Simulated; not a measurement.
## Optical spectrum of Ba2P (model structure), level by level

Settings are changed, step by step, from a base run on Ba2P (model structure). The structure is a model built here, which may or may not match a known phase.

Program: an electronic-structure code. Level of theory: DFT, PBE, plane-wave PAW, default files, scalar-relativistic, independent-particle optical response without local fields. Results are calculated unless marked as measured.

### Step 1. The structure

The cell holds 3 atoms: 2 Ba and 1 P. Cell: a = 4.290 Å, b = 4.290 Å, c = 30.186 Å, α = 90.0°, β = 90.0°, γ = 60.0°. All N replaced by P in a single layer of Ba2N. Vacuum lies along c. The height across the vacuum is the one that the program set for its solve, not the one typed.

### Step 2. Relaxation

Spectra hang on bond lengths, so the cell is first brought to its minimum.

This step: DFT, PBE, plane-wave PAW, default files, scalar-relativistic, relaxation.

input.yaml

```yaml
crystal:
  lattice:
    - [4.28955808, 0.0, 0.0]
    - [2.14477904, 3.71486627, 0.0]
    - [0.0, 0.0, 18.9988205]
  atoms:
    - { symbol: Ba, position: [0.33333333, 0.33333333, 0.58402512] }
    - { symbol: Ba, position: [0.66666667, 0.66666667, 0.41597488] }
    - { symbol: P, position: [0.0, 0.0, 0.5] }
  periodic: [true, true, false]
kpoints:
  mp_grid: { grid: [7, 7, 1] }
scf:
  occupations: { method: fermi_dirac, width: 0.05 }
hamiltonian:
  xc: pbe
  pseudopotentials: { kind: paw }
output:
  forces: true
  stress: true
relax:
  f_tol: 0.02
  max_steps: 50
  cell: {}
```

Started as:

```console
> dft run input.yaml --threads 4 --pin off --max-ram 8192MiB --backend cpu --events-out ev --progress --plain --runs-dir out
```

Numbers of over 12 decimals in the logs are rounded to 6 here.

Log:

```text
[...]
F+E_penalty+E_count = -12656.88992580 eV   max|allowed force component| = 1.141e-2 eV/Å   (the final SCF, on the basis selected at the relaxed cell)
  cell:  # Å, volume = 557.5175 Å³
    - [4.618114, 0, 0]
    - [2.309057, 3.999404, 0]
    - [0, 0, 30.185513]
  atoms:
    - { symbol: Ba, position: [0.333333, 0.333333, 0.371069] }
    - { symbol: Ba, position: [0.666667, 0.666667, 0.258333] }
    - { symbol: P, position: [0, 0, 0.314701] }
[key lines of the parts left out:]
SCF converged after 7 iterations
Free energy (F): -12656.889926 eV
Fermi energy:    -2.717577 eV
P = ½ c Tr σ = 0.0082 N/m
```

The job ended after 9 s (4 threads of Intel Xeon Platinum 8559C (Emerald Rapids), shared host; peak memory 0.85 GiB).

With the open boundary the program solves in a cell lengthened to 30.2 Å along the normal; volumes below are of that cell.

The steps of the relaxation:

| step | energy less that of the first step (eV) | largest force component (eV/Å) | volume (Å³) |
| --- | --- | --- | --- |
| 1 | 0.0000 | 1.4529 | 481.01 |
| 2 | -0.3537 | 0.0201 | 491.00 |
| 3 | -0.3577 | 0.0132 | 491.89 |
| 4 | -0.4867 | 0.0591 | 540.50 |
| 5 | -0.4954 | 0.0328 | 555.52 |
| 6 | -0.4957 | 0.0115 | 557.52 |
| 7* | -0.4974 | 0.0114 | 557.52 |

Relaxation steps marked * repeat the geometry before them on a plane-wave basis chosen anew for their cell, so energy and pressure can jump there.

The run keeps the 12 symmetry operations that it works with, so distortions that break them were not tested.

| cell as run | before | after | change |
| --- | --- | --- | --- |
| a (Å) | 4.290 | 4.618 | +7.7 % |
| b (Å) | 4.290 | 4.618 | +7.7 % |

The atoms that moved most (Å, along periodic axes as changes of fractional coordinates times the final cell, across vacuum about the mean position):

| atom | dx | dy | dz | length |
| --- | --- | --- | --- | --- |
| Ba1 | 0.000 | 0.000 | 0.105 | 0.105 |
| Ba2 | 0.000 | 0.000 | -0.105 | 0.105 |

Final coordinates:

```
Ba P
1.0
     4.61811    0.00000    0.00000
     2.30906    3.99940    0.00000
     0.00000    0.00000   30.18551
Ba P
2 1
Direct
  0.33333 0.33333 0.37107
  0.66667 0.66667 0.25833
  0.00000 0.00000 0.31470
```

The relaxation ends with a largest force component of 0.011 eV/Å.

### Step 3. Spectrum

With the density converged, the vertical transitions are summed over the zone.

This step: DFT, PBE, plane-wave PAW, default files, scalar-relativistic, independent-particle optical response without local fields.

input.yaml

```yaml
crystal:
  lattice:
    - [4.6181140627, 0.0, 0.0]
    - [2.3090570313, 3.9994040958, 0.0]
    - [0.0, 0.0, 18.4]
  atoms:
    - { symbol: Ba, position: [0.3333333333, 0.3333333333, 0.5924725693] }
    - { symbol: Ba, position: [0.6666666667, 0.6666666667, 0.4075274307] }
    - { symbol: P, position: [0.0, 0.0, 0.5] }
kpoints:
  mp_grid: { grid: [9, 9, 1] }
scf:
  occupations: { method: fermi_dirac, width: 0.05 }
hamiltonian:
  xc: pbe
  pseudopotentials: { kind: paw }
output:
  optics:
    e_range: [0, 15]
    de: 0.05
    sigma: 0.1
    drude_damping: 0.05
    nscf_kmesh: { grid: [15, 15, 1] }
    bands: { spectra_wanted_up_to: 15 }
```

Log:

```text
[...]
Crystal: 3 atoms, lattice volume = 339.843 Å³
Basis set: ecut = 420 eV, 6667 PW (Γ)
Bands: 17, of which v1, the nominal top of the filled ones, is band 13 counted from 1 (12 counted from 0)
[...]
k-points: 12 of 81
[...]
SCF 1 converged in 12 iterations: F = -12656.890253 eV  dr2 = 4.10e-12
[...]
SCF converged after 12 iterations
Free energy (F): -12656.890253 eV
[...]
Fermi energy:    1.180401 eV
[...]
(head of the table of spectra)
# intraband_term = drude
# n_periodic_directions = 3
# eps1_interband_at_0(xx yy zz xy xz yz) = 27.705465 27.705465 18.031419 0.000000 0.000000 -0.000000
# eps1_interband_at_0_completed(xx yy zz) = 27.710570 27.710570 18.036499
# k_sum = mesh_cells
# eps2_relative_error = 0.0010
# drude_weight_relative_error = 0.0066
# eps1_interband_at_0_relative_error = 0.0153
# f_sum_interband_n_eff(xx yy zz) = 23.303924 23.303924 23.846714
# f_sum_interband_n_eff_momentum_only(xx yy zz) = 21.600485 21.600485 22.089035
# fermi_ev = 1.175447
# fermi_mp_grid = 15 15 1
# fermi_mp_shift = 0 0 0
# occupation_method = fermi_dirac
# smearing_width_ev = 5e-2
# drude_damping_ev = 5e-2
# drude_plasma_energy_squared_ev2(xx yy zz xy xz yz) = 2.106788 2.106788 0.000621 -0.000000 0.000000 -0.000000
# drude_plasma_energy_ev(xx yy zz) = 1.451478 1.451478 0.024914
# f_sum_intraband_n_eff(xx yy zz) = 0.519259 0.519259 0.000153
# f_sum_n_eff(xx yy zz) = 23.823183 23.823183 23.846867 of n_electrons = 25.000000
```

Wall time 1.7 min (4 threads); peak memory 2.2 GiB; 6.5 min of CPU time.

Numbers from this step:

```
strongest absorbance peak                           : 14.63 eV
peak absorbance                                     : 11.90 %
bands summed                                        : 95
spectra valid up to                                 : 16.85 eV
program's estimate of the k-sum error in Im epsilon : 0.1 %
electrons in the f-sum                              : 23.82
```

The absorbance of the free sheet, E ∥ x or y has structure finer than the step of the table below, so its rows give means over 0.5 eV, whole bins alone (the curve runs from 0.3 to 15 eV). Peaks (eV: height): 3.00: 9.30, 3.90: 8.95, 5.20: 7.43, 5.55: 9.07, 6.20: 11.2, 14.65: 11.9.

Table of absorbance of the free sheet, E ∥ x or y by photon energy; means over each step:

| photon energy (eV) | absorbance of the free sheet, E ∥ x or y (%) |
| --- | --- |
| 1.0 | 0.456 |
| 1.5 | 0.949 |
| 2.0 | 5.02 |
| 2.5 | 7.56 |
| 3.0 | 8.66 |
| 3.5 | 7.06 |
| 4.0 | 7.30 |
| 4.5 | 5.90 |
| 5.0 | 6.57 |
| 5.5 | 7.66 |
| 6.0 | 8.15 |
| 6.5 | 6.87 |
| 7.0 | 4.20 |
| 7.5 | 3.60 |
| 8.0 | 3.14 |
| 8.5 | 2.49 |
| 9.0 | 2.37 |
| 9.5 | 2.12 |
| 10.0 | 1.36 |
| 10.5 | 1.66 |
| 11.0 | 1.49 |
| 11.5 | 2.03 |
| 12.0 | 2.39 |
| 12.5 | 2.03 |
| 13.0 | 1.88 |
| 13.5 | 1.45 |
| 14.0 | 6.12 |
| 14.5 | 10.7 |

### Step 4. Spin-orbit coupling

Does spin-orbit coupling matter here? It needs spinor wave functions, so it costs several times more.

This step: DFT, PBE, plane-wave PAW, default files, with spin-orbit coupling, independent-particle optical response without local fields.

Edit input.yaml of step 3 so:

```diff
@@ -15,3 +15,6 @@
   xc: pbe
-  pseudopotentials: { kind: paw }
+  pseudopotentials: { kind: paw_fr }
+magnetization:
+  noncollinear: true
+  spin_orbit: true
 output:
```

Log:

```text
Engine: dft, x86_64-unknown-linux-gnu
Pseudopotentials: kind: paw_fr
Pseudopotential: Ba, paw_fr, valence charge 10, recommended cutoff 420 eV (normal), Ba.paw#standard-fr
Pseudopotential: P, paw_fr, valence charge 5, recommended cutoff 420 eV (normal), P.paw#standard-fr
Functional definition: PBE
  parameter kappa = 0.804
  parameter beta = 0.066725
  exchange = pbe_x(kappa = kappa, mu = beta*pi^2/3)
  correlation = pbe_c(beta = beta)
non-collinear run that drives no moment, with spin-orbit: no starting moment large enough to seed its density (crystal.atoms[].spin), no starting occupations that ask for one, no magnetisation constraint and no magnetic field, so the semilocal B_xc is pinned to zero
Crystal: 3 atoms, lattice volume = 339.843 Å³
Basis set: ecut = 420 eV, 6667 PW (Γ)
Bands: 34, of which v1, the nominal top of the filled ones, is band 25 counted from 1 (24 counted from 0)
Symmetry: 12 space group operations + 12 with time reversal
Magnetic group: BNS 164.86 (UNI 1316), of the structure as read, at distance tolerance 7.0e-5 Å
k-points: 12 of 81
Projection manifold: j_resolved (fully-relativistic pseudo-atomic orbitals)
Non-local potential: Ba, projectors of the file, l = 0: 3, l = 1: 4, l = 2: 4, l = 3: 4
Non-local potential: P, projectors of the file, l = 0: 2, l = 1: 4, l = 2: 4
PAW form: soft (Blöchl's): semilocal exchange-correlation on the pseudo side does not see the compensation charge
PAW one-centre angular grid: Ba, 194 points (default); XC on 64 Gauss nodes
PAW one-centre angular grid: P, 110 points (default); XC on 64 Gauss nodes
Initial density: superposition of atomic densities (neutral atoms: chi_scale 0, normalization atom)
Initial wavefunctions: pseudopotential atomic-orbital guess
Functional: x = pbe(κ = 0.804, μ = 0.219515), c = pbe(β = 0.066725)
SCF iter   1: F=—  HF=-12669.577552 eV  |F-HF|=—  |Δ(HF+E_count)|=         —  Δρ=2.17e-2  dr2=1.25e1  dr2_m=0.00e0 (ungated)  ethr=3.10e-3  |M|=0.00e0 ∫|m|=0.00e0 μB  |m|>n=0.0e0 m-floor=0.0e0 τ_xc=0.0e0  β_m=1.00  ⟨swp⟩=14.7  Hψ=1621  notcnv=0
preconditioner: auto → LDOS  [metal: Δε(μ)=0.111 eV  Ē_g=4.667 eV  σ=0.050 eV  W_gap=0.47  n_scr=40 (ndim 8)  ℏωp=5.3 eV  f_vac=0.487  D(μ)=2.66/eV (n_scr^D=6)  β→1.0]
spin=Noncollinear: LDOS preconditioning applied to the charge; magnetization (m_x, m_y, m_z) channels mix plain (no charge-response kernel on spin).
SCF iter   2: F=—  HF=-12667.673243 eV  |F-HF|=—  |Δ(HF+E_count)|=    1.90e0  Δρ=2.75e-2  dr2=1.30e1  dr2_m=0.00e0 (ungated)  ethr=3.10e-3  |M|=0.00e0 ∫|m|=0.00e0 μB  |m|>n=0.0e0 m-floor=0.0e0 τ_xc=0.0e0  β_m=0.62  ⟨swp⟩=11.5  Hψ=1125  notcnv=0  defer=12
SCF iter   3: F=—  HF=-12666.358827 eV  |F-HF|=—  |Δ(HF+E_count)|=    1.31e0  Δρ=5.74e-3  dr2=2.84e-1  dr2_m=0.00e0 (ungated)  ethr=3.10e-3  |M|=0.00e0 ∫|m|=0.00e0 μB  |m|>n=0.0e0 m-floor=0.0e0 τ_xc=0.0e0  β_m=0.87  ⟨swp⟩=9.2  Hψ=908  notcnv=0  defer=8
SCF iter   4: F=—  HF=-12666.505631 eV  |F-HF|=—  |Δ(HF+E_count)|=   1.47e-1  Δρ=2.88e-3  dr2=5.05e-1  dr2_m=0.00e0 (ungated)  ethr=1.14e-3  |M|=0.00e0 ∫|m|=0.00e0 μB  |m|>n=0.0e0 m-floor=0.0e0 τ_xc=0.0e0  β_m=0.77  ⟨swp⟩=7.4  Hψ=617  notcnv=0  defer=2
SCF iter   5: F=—  HF=-12666.477163 eV  |F-HF|=—  |Δ(HF+E_count)|=   2.85e-2  Δρ=2.44e-3  dr2=3.82e-1  dr2_m=0.00e0 (ungated)  ethr=1.14e-3  |M|=0.00e0 ∫|m|=0.00e0 μB  |m|>n=0.0e0 m-floor=0.0e0 τ_xc=0.0e0  β_m=0.88  ⟨swp⟩=3.8  Hψ=289  notcnv=0
SCF iter   6: F=—  HF=-12666.423683 eV  |F-HF|=—  |Δ(HF+E_count)|=   5.35e-2  Δρ=1.03e-3  dr2=7.17e-2  dr2_m=0.00e0 (ungated)  ethr=1.14e-3  |M|=0.00e0 ∫|m|=0.00e0 μB  |m|>n=0.0e0 m-floor=0.0e0 τ_xc=0.0e0  β_m=0.76  ⟨swp⟩=4.2  Hψ=309  notcnv=0
SCF iter   7: F=—  HF=-12666.416849 eV  |F-HF|=—  |Δ(HF+E_count)|=   6.83e-3  Δρ=5.66e-4  dr2=1.53e-2  dr2_m=0.00e0 (ungated)  ethr=2.87e-4  |M|=0.00e0 ∫|m|=0.00e0 μB  |m|>n=0.0e0 m-floor=0.0e0 τ_xc=0.0e0  β_m=0.88  ⟨swp⟩=3.7  Hψ=324  notcnv=0
SCF iter   8: F=—  HF=-12666.418892 eV  |F-HF|=—  |Δ(HF+E_count)|=   2.04e-3  Δρ=6.85e-4  dr2=1.81e-2  dr2_m=0.00e0 (ungated)  ethr=6.12e-5  |M|=0.00e0 ∫|m|=0.00e0 μB  |m|>n=0.0e0 m-floor=0.0e0 τ_xc=0.0e0  β_m=0.83  ⟨swp⟩=4.1  Hψ=389  notcnv=0  defer=2
SCF iter   9: F=—  HF=-12666.416796 eV  |F-HF|=—  |Δ(HF+E_count)|=   2.10e-3  Δρ=2.70e-4  dr2=2.73e-3  dr2_m=0.00e0 (ungated)  ethr=6.12e-5  |M|=0.00e0 ∫|m|=0.00e0 μB  |m|>n=0.0e0 m-floor=0.0e0 τ_xc=0.0e0  β_m=0.83  ⟨swp⟩=1.5  Hψ=250  notcnv=0
SCF iter  10: F=—  HF=-12666.416463 eV  |F-HF|=—  |Δ(HF+E_count)|=   3.33e-4  Δρ=7.52e-5  dr2=1.24e-4  dr2_m=0.00e0 (ungated)  ethr=1.09e-5  |M|=0.00e0 ∫|m|=0.00e0 μB  |m|>n=0.0e0 m-floor=0.0e0 τ_xc=0.0e0  β_m=0.91  ⟨swp⟩=2.4  Hψ=251  notcnv=0
SCF iter  11: F=—  HF=-12666.416457 eV  |F-HF|=—  |Δ(HF+E_count)|=   5.98e-6  Δρ=1.83e-5  dr2=1.00e-5  dr2_m=0.00e0 (ungated)  ethr=4.98e-7  |M|=0.00e0 ∫|m|=0.00e0 μB  |m|>n=0.0e0 m-floor=0.0e0 τ_xc=0.0e0  β_m=0.96  ⟨swp⟩=2.4  Hψ=286  notcnv=0
SCF iter  12: F=—  HF=-12666.416455 eV  |F-HF|=—  |Δ(HF+E_count)|=   1.54e-6  Δρ=5.07e-6  dr2=6.33e-7  dr2_m=0.00e0 (ungated)  ethr=4.00e-8  |M|=0.00e0 ∫|m|=0.00e0 μB  |m|>n=0.0e0 m-floor=0.0e0 τ_xc=0.0e0  β_m=0.98  ⟨swp⟩=3.3  Hψ=383  notcnv=0
SCF iter  13: F=—  HF=-12666.416463 eV  |F-HF|=—  |Δ(HF+E_count)|=   7.85e-6  Δρ=1.17e-6  dr2=1.41e-8  dr2_m=0.00e0 (ungated)  ethr=2.53e-9  |M|=0.00e0 ∫|m|=0.00e0 μB  |m|>n=0.0e0 m-floor=0.0e0 τ_xc=0.0e0  β_m=0.99  ⟨swp⟩=2.8  Hψ=344  notcnv=0
SCF iter  14: F=—  HF=-12666.416463 eV  |F-HF|=—  |Δ(HF+E_count)|=   7.35e-9  Δρ=3.57e-7  dr2=9.73e-10  dr2_m=0.00e0 (ungated)  ethr=5.65e-11  |M|=0.00e0 ∫|m|=0.00e0 μB  |m|>n=0.0e0 m-floor=0.0e0 τ_xc=0.0e0  β_m=0.99  ⟨swp⟩=2.6  Hψ=328  notcnv=0
SCF iter  15: F=—  HF=-12666.416463 eV  |F-HF|=—  |Δ(HF+E_count)|=   1.41e-9  Δρ=1.38e-7  dr2=1.52e-10  dr2_m=0.00e0 (ungated)  ethr=3.89e-12  |M|=0.00e0 ∫|m|=0.00e0 μB  |m|>n=0.0e0 m-floor=0.0e0 τ_xc=0.0e0  β_m=0.94  ⟨swp⟩=3.3  Hψ=384  notcnv=0
SCF iter  16: F=-12666.416463 eV  HF=-12666.416463 eV  |F-HF|=9.09e-12  |Δ(HF+E_count)|=  8.00e-11  Δρ=3.79e-8  dr2=7.94e-12  dr2_m=0.00e0 (ungated)  ethr=1.00e-12  |M|=0.00e0 ∫|m|=0.00e0 μB  |m|>n=0.0e0 m-floor=0.0e0 τ_xc=0.0e0  ⟨swp⟩=9.8  Hψ=1262  notcnv=0
SCF 1 converged in 16 iterations: F = -12666.416463 eV  dr2 = 7.94e-12
[...]
NSCF: frozen V_eff on 27 k-points
```

Elapsed: 25 min, on 4 threads; peak memory 5.6 GiB.

Reading the cycles: dr2 is the Hartree energy of the density residual (eV), the measure of convergence; HF is the Harris–Foulkes estimate of the energy, which meets the free energy F at convergence.

The run was cut off at the time limit after its SCF cycle had converged; no result of it is taken.

### Step 5. Functional r2SCAN

Against the failed run before it, this one has the functional, the potentials and spin-orbit coupling changed.

One rung up from the GGA: a meta-GGA.

This step: DFT, r2SCAN, plane-wave PAW, default files, scalar-relativistic, independent-particle optical response without local fields.

Edit input.yaml of step 4 so:

```diff
@@ -14,7 +14,4 @@
 hamiltonian:
-  xc: pbe
-  pseudopotentials: { kind: paw_fr }
-magnetization:
-  noncollinear: true
-  spin_orbit: true
+  xc: r2scan
+  pseudopotentials: { kind: paw }
 output:
```

Total energies of two functionals don't compare. The cutoff isn't typed and follows the default for these files.

Log:

```text
[...]
Crystal: 3 atoms, lattice volume = 339.843 Å³
Basis set: ecut = 500 eV, 8725 PW (Γ), exchange–correlation on 144×144×540 points (64 copies of the dense FFT grid, shifted against one another)
Bands: 17, of which v1, the nominal top of the filled ones, is band 13 counted from 1 (12 counted from 0)
[...]
k-points: 12 of 81
[...]
SCF 1 converged in 13 iterations: F = -12690.609207 eV  dr2 = 7.32e-12
[...]
SCF converged after 13 iterations
Free energy (F): -12690.609207 eV
[...]
Fermi energy:    1.153760 eV
[...]
(head of the table of spectra)
# intraband_term = drude
# n_periodic_directions = 3
[...]
# eps1_interband_at_0_completed(xx yy zz) = 23.143004 23.143004 17.405590
# k_sum = mesh_cells
# eps2_relative_error = 0.0024
# drude_weight_relative_error = 0.0181
# eps1_interband_at_0_relative_error = 0.0233
# f_sum_interband_n_eff(xx yy zz) = 24.587302 24.587302 25.172759
# f_sum_interband_n_eff_momentum_only(xx yy zz) = 20.601873 20.601873 21.045437
# fermi_ev = 1.147845
# fermi_mp_grid = 15 15 1
# fermi_mp_shift = 0 0 0
# occupation_method = fermi_dirac
# smearing_width_ev = 5e-2
# drude_damping_ev = 5e-2
[...]
# drude_plasma_energy_ev(xx yy zz) = 1.513863 1.513863 0.017618
# f_sum_intraband_n_eff(xx yy zz) = 0.564854 0.564854 0.000076
# f_sum_n_eff(xx yy zz) = 25.152156 25.152156 25.172836 of n_electrons = 25.000000
```

It took 2.9 min on 4 threads; peak memory 2.8 GiB.

Read-outs, printed or worked out from the files:

| Property | Result |
| --- | --- |
| strongest absorbance peak | 6.710 eV |
| peak absorbance | 10.35 % |
| spectra valid up to | 18.12 eV |
| program's estimate of the k-sum error in Im epsilon | 0.24 % |
| electrons in the f-sum | 25.15 |

The absorbance of the free sheet has structure finer than the step of the table below, so its rows give means over 0.5 eV, whole bins alone (the curve runs from 0.3 to 15 eV). Peaks (eV: height): base run 3.00: 9.30, 3.90: 8.95, 5.20: 7.43, 5.55: 9.07, 6.20: 11.2, 14.65: 11.9; functional r2SCAN 2.80: 8.36, 3.15: 9.82, 4.35: 8.88, 5.65: 7.43, 6.10: 9.25, 6.70: 10.3, 14.75: 8.04.

The runs together. The absorbance of the free sheet by photon energy; means over each step:

| photon energy (eV) | base run (%) | functional r2SCAN (%) |
| --- | --- | --- |
| 1.0 | 0.456 | 0.524 |
| 1.5 | 0.949 | 0.411 |
| 2.0 | 5.02 | 2.39 |
| 2.5 | 7.56 | 6.46 |
| 3.0 | 8.66 | 8.26 |
| 3.5 | 7.06 | 7.15 |
| 4.0 | 7.30 | 6.47 |
| 4.5 | 5.90 | 7.38 |
| 5.0 | 6.57 | 5.78 |
| 5.5 | 7.66 | 6.76 |
| 6.0 | 8.15 | 7.66 |
| 6.5 | 6.87 | 8.46 |
| 7.0 | 4.20 | 7.05 |
| 7.5 | 3.60 | 4.23 |
| 8.0 | 3.14 | 3.91 |
| 8.5 | 2.49 | 3.56 |
| 9.0 | 2.37 | 2.84 |
| 9.5 | 2.12 | 2.39 |
| 10.0 | 1.36 | 2.51 |
| 10.5 | 1.66 | 1.57 |
| 11.0 | 1.49 | 1.64 |
| 11.5 | 2.03 | 1.55 |
| 12.0 | 2.39 | 2.03 |
| 12.5 | 2.03 | 2.44 |
| 13.0 | 1.88 | 2.55 |
| 13.5 | 1.45 | 2.07 |
| 14.0 | 6.12 | 1.52 |
| 14.5 | 10.7 | 3.16 |

Against step 3 (now r2SCAN and cutoff 500 eV), the peak absorbance goes from 11.9 % to 10.4 %.

(Part 1 of 2 ends here.)

[Logs are printed without paths, hosts, clocks, repeated set-up lines and the standing remarks that a program may print on its own settings, such as how far it seeks lower states.]

[Hosts, paths, dates, database ids (printed as entryN), source tags and the programs' standing remarks are cut or masked in the printed files.]
